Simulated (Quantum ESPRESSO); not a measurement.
# O K ELNES/XANES of TiZnO3 (R3c) from DFT, part 2 of 5

What does one-electron theory with a core hole give for the O K edge of TiZnO3 (R3c)?

Quantum ESPRESSO 7.5; X-ray absorption near-edge structure, plane-wave PAW LDA, one-electron final states by a Lanczos continued fraction.

So far. Step 2 (Ground state of the crystal): The mesh shows a gap of 2.84 eV, so the hole is first treated in a charged cell, without the excited electron. Step 3 (Spectrum without a core hole, O atom 5): Main maxima below 24 eV (height): 0.7 eV (1.45), 3.9 eV (2.05), 6.6 eV (1.02), 9.0 eV (1.60), 12.5 eV (1.61) and 16.1 eV (0.78). A K edge sees empty p states; the first features are O p mixed into the empty d states of the Ti neighbours, and the broad ones above probably into the cations' higher empty bands.

## Step 6: The atom with a core hole

Level of this step: all-electron atom with a core hole and its PAW potential, LDA, scalar-relativistic (Quantum ESPRESSO).

The final state has one core electron fewer, so a PAW data set is made for an atom with that hole.

File O.lda-n-kjpaw-1sch.ld1.in:

```
&input
   title='O', zed=8., rel=1, iswitch=3, dft='PZ',
   config='1s1 2s2 2p5'
/
&inputp
   file_pseudopw='O.lda-n-kjpaw-1sch.UPF', author='',
   lpaw=.true.,
   pseudotype=3,
   lloc=-1,
   rcloc=1.1,
   which_augfun='PSQ',
   rmatch_augfun_nc=.true.,
   nlcc=.true.,
   new_core_ps=.true.,
   rcore=0.7,
   tm=.true.,
   zval=7,
   lgipaw_reconstruction=.true., use_paw_as_gipaw=.true.
/
4
2S  1  0  2.00  0.00  1.00  1.30  0.0
2S  1  0  0.00  1.00  1.00  1.30  0.0
2P  2  1  5.00  0.00  0.90  1.35  0.0
2P  2  1  0.00  0.05  0.90  1.35  0.0
```

Launch:

```bash
ld1.x < O.lda-n-kjpaw-1sch.ld1.in > O.lda-n-kjpaw-1sch.ld1.out
```

The program printed:

```text
     [... banner and references ...]
PAW data will be used for GIPAW calculation
     --------------------------- All-electron run ----------------------------

     O
     scalar relativistic calculation

     atomic number is  8.00
     dft =PZ   lsd =0 sic =0 latt =0  beta=0.20 tr2=1.0E-14
     Exchange-correlation= PZ
                           (   1   1   0   0   0   0   0)
     mesh =1095 r(mesh) =  99.04343 a.u. xmin = -7.00 dx = 0.01250
     1 Ry =  13.60569312 eV, c = 137.03599908

     n l     nl                  e(Ry)          e(Ha)          e(eV)
     1 0     1S 1( 1.00)       -41.9355       -20.9678      -570.5619
     2 0     2S 1( 2.00)        -1.9275        -0.9637       -26.2246
     2 1     2P 1( 5.00)        -0.8665        -0.4332       -11.7888

     final scf error:  4.0E-15 reached in  24 iterations

     Etot =    -110.050736 Ry,     -55.025368 Ha,   -1497.316544 eV

     Ekin =     109.503055 Ry,      54.751527 Ha,    1489.864957 eV
     Encl =    -270.735536 Ry,    -135.367768 Ha,   -3683.544616 eV
     Eh   =      63.959833 Ry,      31.979916 Ha,     870.217855 eV
     Exc  =     -12.778088 Ry,      -6.389044 Ha,    -173.854739 eV

     normalization and overlap integrals

     s(1S/1S) =  1.000000  <r> =   0.1934  <r2> =    0.0503  r(max) =   0.1266
     s(1S/2S) = -0.000240
     s(2S/2S) =  1.000000  <r> =   1.0741  <r2> =    1.4086  r(max) =   0.8151
     s(2P/2P) =  1.000000  <r> =   1.0981  <r2> =    1.6070  r(max) =   0.7104

     ------------------------ End of All-electron run ------------------------

     --------------------- Generating PAW atomic setup --------------------

      Generating local potential from pseudized AE potential:
      Matching radius rcloc =   1.1000

[...]
(   1   1   0   0   0   0   0)
     mesh =1095 r(mesh) =  99.04343 a.u. xmin = -7.00 dx = 0.01250
     1 Ry =  13.60569312 eV, c = 137.03599908

     n l     nl                  e(Ry)          e(Ha)          e(eV)
[...]
final scf error:  4.0E-15 reached in  24 iterations

     Etot =    -110.050736 Ry,     -55.025368 Ha,   -1497.316544 eV

     Ekin =     109.503055 Ry,      54.751527 Ha,    1489.864957 eV
     Encl =    -270.735536 Ry,    -135.367768 Ha,   -3683.544616 eV
     Eh   =      63.959833 Ry,      31.979916 Ha,     870.217855 eV
     Exc  =     -12.778088 Ry,      -6.389044 Ha,    -173.854739 eV

     normalization and overlap integrals

     s(1S/1S) =  1.000000  <r> =   0.1934  <r2> =    0.0503  r(max) =   0.1266
     s(1S/2S) = -0.000240
     s(2S/2S) =  1.000000  <r> =   1.0741  <r2> =    1.4086  r(max) =   0.8151
     s(2P/2P) =  1.000000  <r> =   1.0981  <r2> =    1.6070  r(max) =   0.7104

     ------------------------ End of All-electron run ------------------------

     ---------------------- Testing the pseudopotential ----------------------

     O
     scalar relativistic calculation

     atomic number is  8.00   valence charge is  7.00
     dft = SLA  PZ   NOGX NOGC   lsd =0 sic =0 latt =0  beta=0.20 tr2=1.0E-14
     mesh =1095 r(mesh) =  99.04343 xmin = -7.00 dx = 0.01250

     n l     nl             e AE (Ry)        e PS (Ry)    De AE-PS (Ry)
     1 0     2S   1( 2.00)       -1.92747       -1.92748        0.00000
     2 1     2P   1( 5.00)       -0.86646       -0.86647        0.00001

     eps = 5.9E-18  iter =  4

     Etot =    -110.050736 Ry,     -55.025368 Ha,   -1497.316544 eV
     Etotps =   -50.907907 Ry,     -25.453954 Ha,    -692.637362 eV

     Ekin =      48.297585 Ry,      24.148792 Ha,     657.122117 eV
     Encl =    -128.150435 Ry,     -64.075217 Ha,   -1743.575486 eV
     Ehrt =      41.723026 Ry,      20.861513 Ha,     567.670689 eV
     Ecxc =     -12.778083 Ry,      -6.389042 Ha,    -173.854681 eV
     (Ecc =      -0.066544 Ry,      -0.033272 Ha,      -0.905381 eV)

     ---------------------- End of pseudopotential test ----------------------
```

The job ended after 0.79 s (1 MPI rank of AMD EPYC 9R45, shared host; peak memory 0.13 GiB).

Removing the core electron and adding it to the valence shell costs the free atom 530.6 eV.

## Step 7: Cell with FCH, O atom 5

The holes are 5.1 Å apart. The excited electron is left out and a uniform background balances the charge.

File scf.in:

```
&control
   calculation='scf', prefix='x', pseudo_dir='../pp', outdir='tmp', tprnfor=.true.
/
&system
   ibrav=0, nat=10, ntyp=4, nbnd=46
   ecutwfc=52, ecutrho=560
   occupations='fixed'
   tot_charge=1
/
&electrons
   conv_thr=1.0e-07, electron_maxstep=120
   mixing_beta=0.5
/
ATOMIC_SPECIES
Zn 1.0 Zn.lda-dn-kjpaw.UPF
Ti 1.0 Ti.lda-spn-kjpaw.UPF
O0 1.0 O.lda-n-kjpaw-1sch.UPF
O 1.0 O.lda-n-kjpaw.UPF
CELL_PARAMETERS angstrom
  -2.57095593 4.45302630 0.00000000
  2.57095593 4.45302630 0.00000000
  -2.57095593 -1.48434210 -4.65056689
ATOMIC_POSITIONS crystal
Zn   0.72030300 0.55939400 0.83909100
Zn   0.22030300 0.55939400 0.33909100
Ti   0.99898600 0.00202800 0.00304200
Ti   0.49898600 0.00202800 0.50304200
O0   0.89392800 0.46837600 0.18975800
O    0.27861800 0.82745400 0.18975800
O    0.63769600 0.08368600 0.18975800
O    0.77861800 0.08368600 0.68975800
O    0.39392800 0.82745400 0.68975800
O    0.13769600 0.46837600 0.68975800
K_POINTS automatic
5 5 5 0 0 0
```

Launch:

```bash
OMP_NUM_THREADS=1 mpirun --oversubscribe --bind-to none -np 4 pw.x -nk 4 -in scf.in > scf.out
```

The program printed:

```text
     [... banner and references ...]
[banner, memory and clock lines left out]
G-vector sticks info

     bravais-lattice index     =            0
     lattice parameter (alat)  =       9.7168  a.u.
     unit-cell volume          =     718.5920 (a.u.)^3
     number of atoms/cell      =           10
     number of atomic types    =            4
     number of electrons       =        84.00
     number of Kohn-Sham states=           46
     kinetic-energy cutoff     =      52.0000  Ry
     charge density cutoff     =     560.0000  Ry
     scf convergence threshold =      1.0E-07
     mixing beta               =       0.5000
     number of iterations used =            8  plain     mixing
     Exchange-correlation= SLA  PZ   NOGX NOGC
                           (   1   1   0   0   0   0   0)

     celldm(1)=   9.716805  celldm(2)=   0.000000  celldm(3)=   0.000000
     celldm(4)=   0.000000  celldm(5)=   0.000000  celldm(6)=   0.000000

     crystal axes: (cart. coord. in units of alat)
               a(1) = (  -0.500000   0.866025   0.000000 )
               a(2) = (   0.500000   0.866025   0.000000 )
               a(3) = (  -0.500000  -0.288675  -0.904443 )

     reciprocal axes: (cart. coord. in units 2 pi/alat)
               b(1) = ( -1.000000  0.577350  0.368551 )
               b(2) = (  1.000000  0.577350 -0.737102 )
               b(3) = (  0.000000  0.000000 -1.105653 )

     PseudoPot. #1 for Zn:     Pseudo is Projector augmented-wave + core cor, Zval = 12.0

     PseudoPot. #2 for Ti:     Pseudo is Projector augmented-wave + core cor, Zval = 12.0

     ../pp/O.lda-n-kjpaw-1sch.UPF
     Pseudo is Projector augmented-wave + core cor, Zval =  7.0
[...]
total energy              =   -1093.28694259 Ry
     estimated scf accuracy    <       0.00000020 Ry

     iteration # 20     ecut=    52.00 Ry     beta= 0.50
     Davidson diagonalization with overlap
     ethr =  1.69E-10,  avg # of iterations =  1.0

     End of self-consistent calculation

          k = 0.0000 0.0000 0.0000 (  4569 PWs)   bands (ev):

   -48.1728 -47.6849 -24.9283 -24.6820 -24.6551 -24.3500 -24.2465 -24.2226
   -12.5473  -8.9583  -8.0004  -7.8279  -7.6263  -7.5400   0.6917   1.1290
     1.5238   2.9605   3.1647   3.3442   3.5088   3.5858   3.6536   3.7716
     3.8302   3.9494   4.0223   4.0597   4.4813   4.8568   4.8699   5.1909
     5.3719   5.5598   5.8959   6.1034   6.8360   7.0299   7.4244   7.5105
     8.0095   8.0556  10.6833  10.7042  11.0833  11.4895

     [... bands of 62 further k-points ...]

     highest occupied, lowest unoccupied level (ev):     8.0556   10.6060

!    total energy              =   -1093.28694251 Ry
     total all-electron energy =    -11441.636137 Ry
     estimated scf accuracy    <       0.00000009 Ry

     The total energy is the sum of the following terms:
     one-electron contribution =    -255.55906161 Ry
     hartree contribution      =     195.77973371 Ry
     xc contribution           =    -174.45969687 Ry
     ewald contribution        =    -506.29324842 Ry
     one-center paw contrib.   =    -352.75466932 Ry

     convergence has been achieved in  20 iterations

     Forces acting on atoms (cartesian axes, Ry/au):

     atom    1 type  1   force =     0.03037176    0.00064344    0.03190426
     atom    2 type  1   force =    -0.02456736    0.04362721   -0.03167551
     atom    3 type  2   force =    -0.07978188   -0.10650232    0.06647527
[...]
atom    9 type  4   force =     0.00559853    0.00580614   -0.00081098
     atom   10 type  4   force =    -0.00162136    0.00252817   -0.00494770

     Total force =     0.194815     Total SCF correction =     0.000549

     XML data file, charge density, pseudopotentials, collected wavefunctions
```

The job ended after 1.7 min (4 MPI ranks; peak memory 0.32 GiB).

Energy with the hole: -155671.390 eV, cores included.

(Continued in part 3 of 5.)

[Banner, clock and machine lines of the logs are left out without a mark of their own.]

[Logs are printed without paths, hosts, clocks, repeated set-up lines and the standing remarks that a program may print on its own settings, such as how far it seeks lower states.]

[Hosts, paths, dates, database ids (printed as entryN), source tags and the programs' standing remarks are cut or masked in the printed files.]

[Lists of maxima count a maximum above −3 eV only where it reaches 4 % of the highest in the window and stands out from its surroundings by 2 % of it (1.5 % where it reaches 55 %); shoulders and weaker maxima are passed over, and of the rest the first, up to two pre-edge ones and the few strongest are named.]
